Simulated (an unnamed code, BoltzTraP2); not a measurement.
# Band extrema and thermoelectric coefficients of CsLuS2

Aim: where do the bands of CsLuS2 have their extrema, how heavy are electrons and holes, and what Seebeck coefficient follows?

Method: DFT PBEsol, scalar-relativistic, plane waves, PAW, in the unnamed code.

## Step 1: Set-up

The structure is trigonal, space group R-3m (No. 166). The conventional cell has a = 3.988 Å, b = 3.988 Å, c = 24.135 Å, α = 90.00°, β = 90.00°, γ = 120.00°. Cs has 6 S at 3.47 Å nearest. Nearest to Lu lie 6 S at 2.71 Å. S has 3 Lu at 2.71 Å and 3 Cs at 3.47 Å nearest. Farther neighbours and most contacts between anions are not listed.

## Step 2: A first look on a coarse mesh

A cheap first run: it tells metal from semiconductor and sets the mesh and the occupations of what follows.

Contents of input.yaml:

```yaml
crystal:
  lattice:
    - [1.994015, 1.151245, 8.045129]
    - [-1.994015, 1.151245, 8.045129]
    - [0.0, -2.30249, 8.045129]
  atoms:
    - { symbol: Cs, position: [1.0, 0.0, 0.0] }
    - { symbol: Lu, position: [0.5, 0.5, 0.5] }
    - { symbol: S, position: [0.774083, 0.774083, 0.774083] }
    - { symbol: S, position: [0.225917, 0.225917, 0.225917] }
kpoints:
  mp_grid: { grid: [6, 6, 6] }
hamiltonian:
  xc: pbesol
scf:
  occupations: { method: gaussian, width: 0.1 }
output:
  forces: true
  stress: true
  eigenvalues: true
```

Run with:

```console
dft run input.yaml --threads 2 --pin off --max-ram 5120MiB --backend cpu --events-out ev --progress --plain --runs-dir out
```

Numbers of over 12 decimals in the logs are rounded to 6 here.

What it wrote:

```text
basis.fft_grid_basis auto: the FFT boxes are laid along the combinations [[1, 0, -1], [0, 1, -1], [0, 0, 1]] of the cell's own vectors, 3.988, 3.988 and 8.368 Å long. The dense box has 27×27×60 points. Along the cell's own vectors, as sized, it would have 60×60×60, 4.94 times as many. Of the 12 symmetry operations that the crystal satisfies within crystal.symmetry.tolerance (time reversal apart; of a slab, those that [...]
Engine: dft, x86_64-unknown-linux-gnu
Pseudopotentials: kind: paw
Pseudopotential: Cs, paw, valence charge 9, recommended cutoff 420 eV (normal), Cs.paw
Pseudopotential: Lu, paw, valence charge 25, recommended cutoff 420 eV (normal), Lu.paw
Pseudopotential: S, paw, valence charge 6, recommended cutoff 420 eV (normal), S.paw
Functional definition: PBEsol
  exchange = pbesol_x
  correlation = pbesol_c
Crystal: 4 atoms, lattice volume = 110.810 Å³
Basis set: ecut = 420 eV, 2193 PW (Γ), FFT grids on a1−a3, a2−a3, a3, exchange–correlation on 54×54×120 points (8 copies of the dense FFT grid, shifted against one another)
Bands: 28, of which v1, the nominal top of the filled ones, is band 23 counted from 1 (22 counted from 0)
Symmetry: 12 space group operations
Space group: R-3m (ITA 166), of the structure as read, at distance tolerance 4.8e-5 Å
k-points: 32 of 216
Non-local potential: Cs, projectors of the file, l = 0: 3, l = 1: 2, l = 2: 2, l = 3: 2
Non-local potential: Lu, projectors of the file, l = 0: 3, l = 1: 2, l = 2: 2, l = 3: 3
Non-local potential: S, projectors of the file, l = 0: 2, l = 1: 2, l = 2: 2
PAW form: soft (Blöchl's): semilocal exchange-correlation on the pseudo side does not see the compensation charge
PAW frozen core: Cs, regenerated for the run's functional, and the local potential with it (the file was generated under x = pbe(κ = 0.804, μ = 0.219515), c = pbe(β = 0.066725))
PAW frozen core: Lu, regenerated for the run's functional, and the local potential with it (the file was generated under x = pbe(κ = 0.804, μ = 0.219515), c = pbe(β = 0.066725))
PAW frozen core: S, regenerated for the run's functional, and the local potential with it (the file was generated under x = pbe(κ = 0.804, μ = 0.219515), c = pbe(β = 0.066725))
PAW one-centre angular grid: Cs, 194 points (default); XC on 64 Gauss nodes
PAW one-centre angular grid: Lu, 590 points (default); XC on 64 Gauss nodes
PAW one-centre angular grid: S, 110 points (default); XC on 64 Gauss nodes
Initial density: superposition of atomic densities (neutral atoms: chi_scale 0, normalization atom), corrected by the library's trained network
Initial wavefunctions: pseudopotential atomic-orbital guess
Functional: x = pbesol(κ = 0.804, μ = 0.123457), c = pbesol(β = 0.046)
SCF iter   1: F=—  HF=-21974.437242 eV  |F-HF|=—  |Δ(HF+E_count)|=         —  Δρ=4.28e-3  dr2=3.69e-2  ethr=1.77e-3  ⟨swp⟩=7.8  Hψ=4780  notcnv=0
preconditioner: auto → Resta (q_TF=auto, 2.356 Å⁻¹)  ε∞=6.0  [insulator: Δε(μ)=1.800 eV  Ē_g=9.759 eV  σ=0.100 eV  W_gap=1.00  n_scr=30 (ndim 8)  ℏωp=21.7 eV  f_vac=0.025  D(μ)=0.00/eV (n_scr^D=0)  ε∞_Penn≈6.0]
SCF iter   2: F=—  HF=-21974.426301 eV  |F-HF|=—  |Δ(HF+E_count)|=   1.09e-2  Δρ=1.73e-3  dr2=5.70e-3  ethr=8.03e-5  ⟨swp⟩=2.7  Hψ=1923  notcnv=0
SCF iter   3: F=—  HF=-21974.425390 eV  |F-HF|=—  |Δ(HF+E_count)|=   9.10e-4  Δρ=5.13e-4  dr2=2.41e-4  ethr=1.24e-5  ⟨swp⟩=2.0  Hψ=1465  notcnv=0
automatic band count: iteration 3 solves 27 bands in place of 28: the levels show a gap, and the empty bands left out lie too high to hold charge; the band table lists the bands solved (type scf.n_extra_bands for more)
SCF iter   4: F=—  HF=-21974.425501 eV  |F-HF|=—  |Δ(HF+E_count)|=   1.11e-4  Δρ=3.94e-4  dr2=1.63e-4  ethr=5.24e-7  ⟨swp⟩=3.0  Hψ=1867  notcnv=0
SCF iter   5: F=—  HF=-21974.425387 eV  |F-HF|=—  |Δ(HF+E_count)|=   1.14e-4  Δρ=8.89e-5  dr2=1.47e-5  ethr=3.55e-7  ⟨swp⟩=3.0  Hψ=1831  notcnv=0
SCF iter   6: F=—  HF=-21974.425378 eV  |F-HF|=—  |Δ(HF+E_count)|=   9.38e-6  Δρ=2.93e-5  dr2=1.43e-6  ethr=3.20e-8  ⟨swp⟩=2.0  Hψ=1579  notcnv=0
SCF iter   7: F=-21974.425380 eV  HF=-21974.425379 eV  |F-HF|=5.32e-8  |Δ(HF+E_count)|=   1.50e-6  Δρ=6.11e-6  dr2=5.25e-8  ethr=2.17e-10  ⟨swp⟩=8.5  Hψ=6515  notcnv=0
SCF 1 converged in 7 iterations: F = -21974.425380 eV  dr2 = 5.25e-8
  greatest PAW one-centre occupation: 0.998 electrons in one spin orbital (limit 2), on the Lu atom at site 1 (counted from 0), in its partial waves of l = 0
SCF converged after 7 iterations
Free energy (F): -21974.425380 eV
Harris-Foulkes:  -21974.425379 eV  (|F-HF|=5.32e-8)
Internal energy: -21974.425380 eV  (E = F + TS)
E sigma→0 (E₀):  -21974.425380 eV
Fermi energy:    8.458274 eV
--- Per-component energies (eV) ---
  E_band       = -125.123305
  E_kinetic    = 775.904949
  E_local      = -9939.777981  (includes V_loc(G=0)·N_el)
  E_nonlocal   = 669.738302
  E_hartree    = 4305.669934
  E_xc         = -583.733639
  E_vxc        = -561.461188  (∫ρ·V_xc dr)
  E_paw        = -13406.672693  (= ΣΔE_a)
  E_vpaw       = 319.134956  (= ΣTr[D̂ρ^β])
  E_aug_tail   = 0.000029  (compensation charges beyond the density's cutoff)
  E_ewald      = -3797.014507
  E_core_change = 1.460226  (= ΣΔE_core)
  E_smearing   = -0.000000  (= −TS)
  E_closure    = 0.000000  (closes the sum)
  Σ components = -21974.425380   (vs F -21974.425380, Δ=0.00e0)
--- Forces (eV/Å), atoms counted from 1 ---
  atom   1  Cs     0.00000000     0.00000000     0.00000000
  atom   2  Lu     0.00000000     0.00000000     0.00000000
  atom   3  S      0.00000000     0.00000000    -0.04877821
  atom   4  S     -0.00000000    -0.00000000     0.04877821
  max |Σ_I F_I| component: 1.39e-17 eV/Å
--- Stress (GPa, compression-positive) ---
       -1.273942       0.000000       0.000000
        0.000000      -1.273942      -0.000000
        0.000000      -0.000000      -1.965168
  P = ⅓ Tr σ = -1.5044 GPa (-15.044 kbar)
--- Band table (eV; the first three rows and the last of 32) ---
  k-point 0: bands = [... 19 lower, 5.7555, 7.3573, 7.5059, 7.5059, 10.1159, 11.0378, 11.1504, 11.1504]
  k-point 1: bands = [... 19 lower, 5.8559, 6.4432, 7.1773, 7.2547, 10.6408, 10.9657, 11.7151, 11.9337]
  k-point 2: bands = [... 19 lower, 5.8357, 6.0163, 6.7089, 6.8372, 10.2302, 10.8851, 12.0667, 12.5936]
  k-point 31: bands = [... 19 lower, 5.7872, 6.5688, 7.4284, 7.4284, 10.5213, 11.1533, 11.2265, 11.2265]
```

Elapsed: 1.9 s, on 2 threads of Intel Xeon 6975P-C (Granite Rapids), shared host; peak memory 0.5 GiB.

The column dr2 measures how far the density is from self-consistency, as an energy; F and HF (Harris–Foulkes) agree once it is small.

This step gave:

```yaml
free_energy: -21974.4254 eV
pressure: -1.504 GPa
energy_per_atom: -5493.6063 eV
volume_per_atom: 27.70 Å³
vbm_k: 0, 0, 0
cbm_k: 0, -0.5, -0.5
gap_on_the_ground_state_mesh: 1.907 eV
direct_gap_on_the_ground_state_mesh: 2.610 eV
```

The cell starts stretched (-1.5 GPa), and the mesh shows a gap of 1.91 eV.

## Step 3: Relaxing the structure

Band edges move by tens of meV for each per cent of volume, so cell and ions are relaxed before anything is read from the bands.

input.yaml, the sections that differ from step 2:

```yaml
kpoints:
  mp_grid: { grid: [9, 9, 9] }
scf:
  occupations: { method: gaussian, width: 0.02 }
relax:
  adjacent_minimum: "off"
  f_tol: 0.005
  max_steps: 80
  cell: { stress_tol: 0.05 }
# crystal, hamiltonian, output: as in step 2
```

What it wrote:

```text
[...]
Crystal: 4 atoms, lattice volume = 110.810 Å³
Basis set: ecut = 420 eV, 2193 PW (Γ), FFT grids on a1−a3, a2−a3, a3, exchange–correlation on 54×54×120 points (8 copies of the dense FFT grid, shifted against one another)
Bands: 28, of which v1, the nominal top of the filled ones, is band 23 counted from 1 (22 counted from 0)
Symmetry: 12 space group operations
[...]
k-points: 85 of 729
[...]
SCF iter   1: F=—  HF=-21974.439213 eV  |F-HF|=—  |Δ(HF+E_count)|=         —  Δρ=4.32e-3  dr2=3.78e-2  ethr=1.77e-3  ⟨swp⟩=8.1  Hψ=13657  notcnv=0
[...]
SCF iter   7: F=-21974.427222 eV  HF=-21974.427222 eV  |F-HF|=4.56e-8  |Δ(HF+E_count)|=   1.50e-6  Δρ=7.80e-6  dr2=4.97e-8  ethr=2.17e-10  ⟨swp⟩=12.4  Hψ=19136  notcnv=0
SCF 1 converged in 7 iterations: F = -21974.427222 eV  dr2 = 4.97e-8
[...]
relax step   1: F+E_penalty+E_count = -21974.42722191 eV  Δ(F+E_penalty+E_count) = +0.000e0 eV  max|allowed force component| = 4.905e-2 eV/Å  Δτ_max = 0.0000 Å  P = -1.514 GPa  Ω = 110.810 Å³  (7 SCF iters, dr2 threshold 1.00e-7 eV, accepted)
Crystal: 4 atoms, lattice volume = 106.557 Å³
Basis set: ecut = 420 eV, 2109 PW (Γ), FFT grids on a1−a3, a2−a3, a3, exchange–correlation on 54×54×120 points (8 copies of the dense FFT grid, shifted against one another)
[...]
iter 1 solved again at ethr=4.44e-6 eV; its pass at ethr=3.10e-3 eV (dr2=2.04e-3 eV) is discarded
[...]
SCF iter   7: F=-21974.448792 eV  HF=-21974.448792 eV  |F-HF|=1.13e-7  |Δ(HF+E_count)|=   1.01e-7  Δρ=7.83e-6  dr2=1.25e-7  ethr=8.70e-10  ⟨swp⟩=8.9  Hψ=15625  notcnv=0
SCF 2 converged in 7 iterations: F = -21974.448792 eV  dr2 = 1.25e-7
relax step   2: F+E_penalty+E_count = -21974.44879180 eV  Δ(F+E_penalty+E_count) = -2.157e-2 eV  max|allowed force component| = 6.590e-2 eV/Å  Δτ_max = 0.0206 Å  P = +0.262 GPa  Ω = 106.557 Å³  energy of the carried Pulay correction = +4.382e-4 eV  (7 SCF iters, dr2 threshold 4.00e-7 eV, accepted)
Crystal: 4 atoms, lattice volume = 106.826 Å³
[...]
SCF iter   5: F=-21974.449005 eV  HF=-21974.449005 eV  |F-HF|=7.39e-9  |Δ(HF+E_count)|=   1.79e-7  Δρ=8.63e-6  dr2=1.05e-7  ethr=6.44e-10  ⟨swp⟩=9.0  Hψ=15593  notcnv=0
SCF 3 converged in 5 iterations: F = -21974.449005 eV  dr2 = 1.05e-7
relax step   3: F+E_penalty+E_count = -21974.44900475 eV  Δ(F+E_penalty+E_count) = -2.130e-4 eV  max|allowed force component| = 5.763e-2 eV/Å  Δτ_max = 0.0122 Å  P = -0.072 GPa  Ω = 106.826 Å³  energy of the carried Pulay correction = +4.100e-4 eV  (5 SCF iters, dr2 threshold 2.96e-7 eV, accepted)
[...]
relax step   4: F+E_penalty+E_count = -21974.44942825 eV  Δ(F+E_penalty+E_count) = -4.235e-4 eV  max|allowed force component| = 6.825e-4 eV/Å  Δτ_max = 0.0069 Å  P = -0.007 GPa  Ω = 106.908 Å³  energy of the carried Pulay correction = +4.014e-4 eV  (5 SCF iters, dr2 threshold 2.08e-7 eV, accepted)
[...]
SCF iter   7: F=-21974.449060 eV  HF=-21974.449060 eV  |F-HF|=0.00e0  |Δ(HF+E_count)|=  7.28e-12  Δρ=3.90e-8  dr2=2.60e-12  ethr=1.00e-12  ⟨swp⟩=5.7  Hψ=10844  notcnv=0
SCF 5 converged in 7 iterations: F = -21974.449060 eV  dr2 = 2.60e-12
relax step   5: F+E_penalty+E_count = -21974.44906017 eV  Δ(F+E_penalty+E_count) = +3.681e-4 eV  max|allowed force component| = 8.038e-4 eV/Å  Δτ_max = 0.0000 Å  P = -0.009 GPa  Ω = 106.908 Å³  stress off target by 1.06e-2 GPa  SCF on the basis re-selected at this cell (its energy is not comparable with the rows above)  (7 SCF iters)
basis re-selected at this cell: Δ(F+E_penalty+E_count) = +3.681e-4 eV, ΔP = -0.002 GPa vs the last step (what re-selecting the basis moved, of the pressure what is left beyond the Pulay correction that the steps carried, after the strain that the cell walked since its last selection, with what the two solves' SCF thresholds leave and, on support functions, any second-order correction that the steps lacked; it is no m [...]
SCF converged after 7 iterations
Free energy (F): -21974.449060 eV
[...]
Internal energy: -21974.449060 eV  (E = F + TS)
E sigma→0 (E₀):  -21974.449060 eV
Fermi energy:    8.844500 eV
[...]
--- Forces (eV/Å), atoms counted from 1 ---
  atom   1  Cs     0.00000000     0.00000000    -0.00000000
  atom   2  Lu    -0.00000000     0.00000000     0.00000000
  atom   3  S     -0.00000000    -0.00000000    -0.00080376
  atom   4  S      0.00000000     0.00000000     0.00080376
  max |Σ_I F_I| component: 2.31e-18 eV/Å
--- Stress (GPa, compression-positive) ---
       -0.008619       0.000000      -0.000000
        0.000000      -0.008619       0.000000
       -0.000000       0.000000      -0.010606
  P = ⅓ Tr σ = -0.0093 GPa (-0.093 kbar)
--- Band table (eV; the first three rows and the last of 85) ---
  k-point 0: bands = [... 19 lower, 6.1063, 7.7959, 7.9012, 7.9012, 10.6599, 11.5198, 11.5361, 11.5361, ... 1 higher]
  k-point 1: bands = [... 19 lower, 6.1571, 7.2978, 7.7251, 7.7292, 10.9838, 11.3896, 11.8270, 12.0633, ... 1 higher]
  k-point 2: bands = [... 19 lower, 6.2735, 6.3990, 7.3785, 7.5266, 10.8900, 11.6685, 12.4475, 12.5112, ... 1 higher]
  k-point 84: bands = [... 19 lower, 6.1819, 7.3026, 7.4153, 7.6753, 11.0172, 11.7044, 11.8685, 12.0716, ... 1 higher]
--- Relaxed structure (4 steps of the walk, 4 accepted, 1 SCFs on fresh bases) ---
  F+E_penalty+E_count = -21974.44906017 eV   max|allowed force component| = 8.038e-4 eV/Å   (the final SCF, on the basis selected at the relaxed cell)
  cell:  # Å, volume = 106.9081 Å³
    - [1.975569, 1.140595, 7.907436]
    - [-1.975569, 1.140595, 7.907436]
    - [0, -2.281190, 7.907436]
  atoms:
    - { symbol: Cs, position: [1.0, -5.551115123125783e-17, 0.0] }
    - { symbol: Lu, position: [0.5, 0.5, 0.5] }
    - { symbol: S, position: [0.773006, 0.773006, 0.773006] }
    - { symbol: S, position: [0.226994, 0.226994, 0.226994] }
```

Wall time 22 s (2 threads); peak memory 0.63 GiB; 43 s of CPU time.

The steps of the relaxation:

```csv
step,energy less that of the first step (eV),largest force component (eV/Å),pressure (GPa),volume (Å³)
1,0.0000,0.0491,-1.51,110.81
2,-0.0216,0.0659,0.26,106.56
3,-0.0218,0.0576,-0.07,106.83
4,-0.0222,0.0007,-0.01,106.91
5*,-0.0218,0.0008,-0.01,106.91
```

Relaxation steps marked * repeat the geometry before them on a plane-wave basis chosen anew for their cell, so energy and pressure can jump there.

The run keeps the 12 symmetry operations that it works with, so distortions that break them were not tested.

```csv
"conventional cell, symmetrised",before,after,change
a (Å),3.988,3.951,-0.9 %
b (Å),3.988,3.951,-0.9 %
c (Å),24.135,23.722,-1.7 %
volume (Å³/atom),27.70,26.73,-3.5 %
```

The atoms that moved most (Å, as changes of fractional coordinates times the final cell):

```csv
atom,dx,dy,dz,length
S3,0.000,0.000,-0.026,0.026
S4,0.000,0.000,0.026,0.026
```

The relaxed structure:

```xyz
4
Lattice="1.9756 1.1406 7.9074 -1.9756 1.1406 7.9074 0.0000 -2.2812 7.9074" Properties=species:S:1:pos:R:3 pbc="T T T"
Cs    1.9756    1.1406    7.9074
Lu    0.0000    0.0000   11.8612
S     0.0000    0.0000   18.3375
S     0.0000    0.0000    5.3848
```

Numbers from this step:

```
free energy                         : -21974.4491 eV
pressure                            : -0.009281 GPa
energy per atom                     : -5493.6123 eV
volume per atom                     : 26.73 Å³
CBM k                               : 0.1111, -0.4444, -0.4444
gap on the ground-state mesh        : 1.887 eV
direct gap on the ground-state mesh : 2.578 eV
```

The relaxation ends with a largest force component of 8.0e-4 eV/Å and a pressure of -0.01 GPa.

## Step 4: Tight relaxation

The runs that follow take small differences, which need a base closer to rest than an ordinary relaxation gives.

Contents of input.yaml:

```yaml
crystal:
  lattice:
    - [1.9755687465, 1.1405951476, 7.9074355538]
    - [-1.9755687465, 1.1405951476, 7.9074355538]
    - [0.0, -2.2811902952, 7.9074355538]
  atoms:
    - { symbol: Cs, position: [1.0, 0.0, 0.0] }
    - { symbol: Lu, position: [0.5, 0.5, 0.5] }
    - { symbol: S, position: [0.7730063418, 0.7730063418, 0.7730063418] }
    - { symbol: S, position: [0.2269936582, 0.2269936582, 0.2269936582] }
kpoints:
  mp_grid: { grid: [9, 9, 9] }
hamiltonian:
  xc: pbesol
scf:
  occupations: { method: fixed }
output:
  forces: true
  stress: true
  eigenvalues: true
relax:
  adjacent_minimum: "off"
  f_tol: 0.001
  max_steps: 60
  cell: { stress_tol: 0.01 }
```

What it wrote:

```text
[...]
Crystal: 4 atoms, lattice volume = 106.908 Å³
Basis set: ecut = 420 eV, 2109 PW (Γ), FFT grids on a1−a3, a2−a3, a3, exchange–correlation on 54×54×120 points (8 copies of the dense FFT grid, shifted against one another)
Bands: 28, of which v1, the nominal top of the filled ones, is band 23 counted from 1 (22 counted from 0)
Symmetry: 12 space group operations
[...]
--- Relaxed structure (2 steps of the walk, 2 accepted, 1 SCFs on fresh bases) ---
[...]
cell:  # Å, volume = 106.8815 Å³
    - [1.975404, 1.140500, 7.906787]
    - [-1.975404, 1.140500, 7.906787]
    - [0, -2.281000, 7.906787]
  atoms:
    - { symbol: Cs, position: [1.0, 5.551115123125783e-17, 0.0] }
    - { symbol: Lu, position: [0.5, 0.5, 0.5] }
    - { symbol: S, position: [0.772995, 0.772995, 0.772995] }
    - { symbol: S, position: [0.227005, 0.227005, 0.227005] }
[key lines of the parts left out:]
SCF converged after 9 iterations
Free energy (F): -21974.449061 eV
Fermi energy:    7.904092 eV
P = ⅓ Tr σ = 0.0004 GPa (0.004 kbar)
```

Elapsed: 14 s, on 2 threads; peak memory 0.62 GiB; 27 s of CPU time.

Little changed from the start: no atom moved by 0.005 Å and no cell edge by 0.1 %.

Numbers from this step:

```
pressure                            : 4.39e-4 GPa
volume per atom                     : 26.72 Å³
gap on the ground-state mesh        : 1.886 eV
direct gap on the ground-state mesh : 2.577 eV
```

(Part 1 of 3 ends here.)

[Launcher and loader lines and one remark on files are left out of these logs.]

[Logs are printed without paths, hosts, clocks, repeated set-up lines and the standing remarks that a program may print on its own settings, such as how far it seeks lower states.]

[Hosts, paths, dates, database ids (printed as entryN), source tags and the programs' standing remarks are cut or masked in the printed files.]
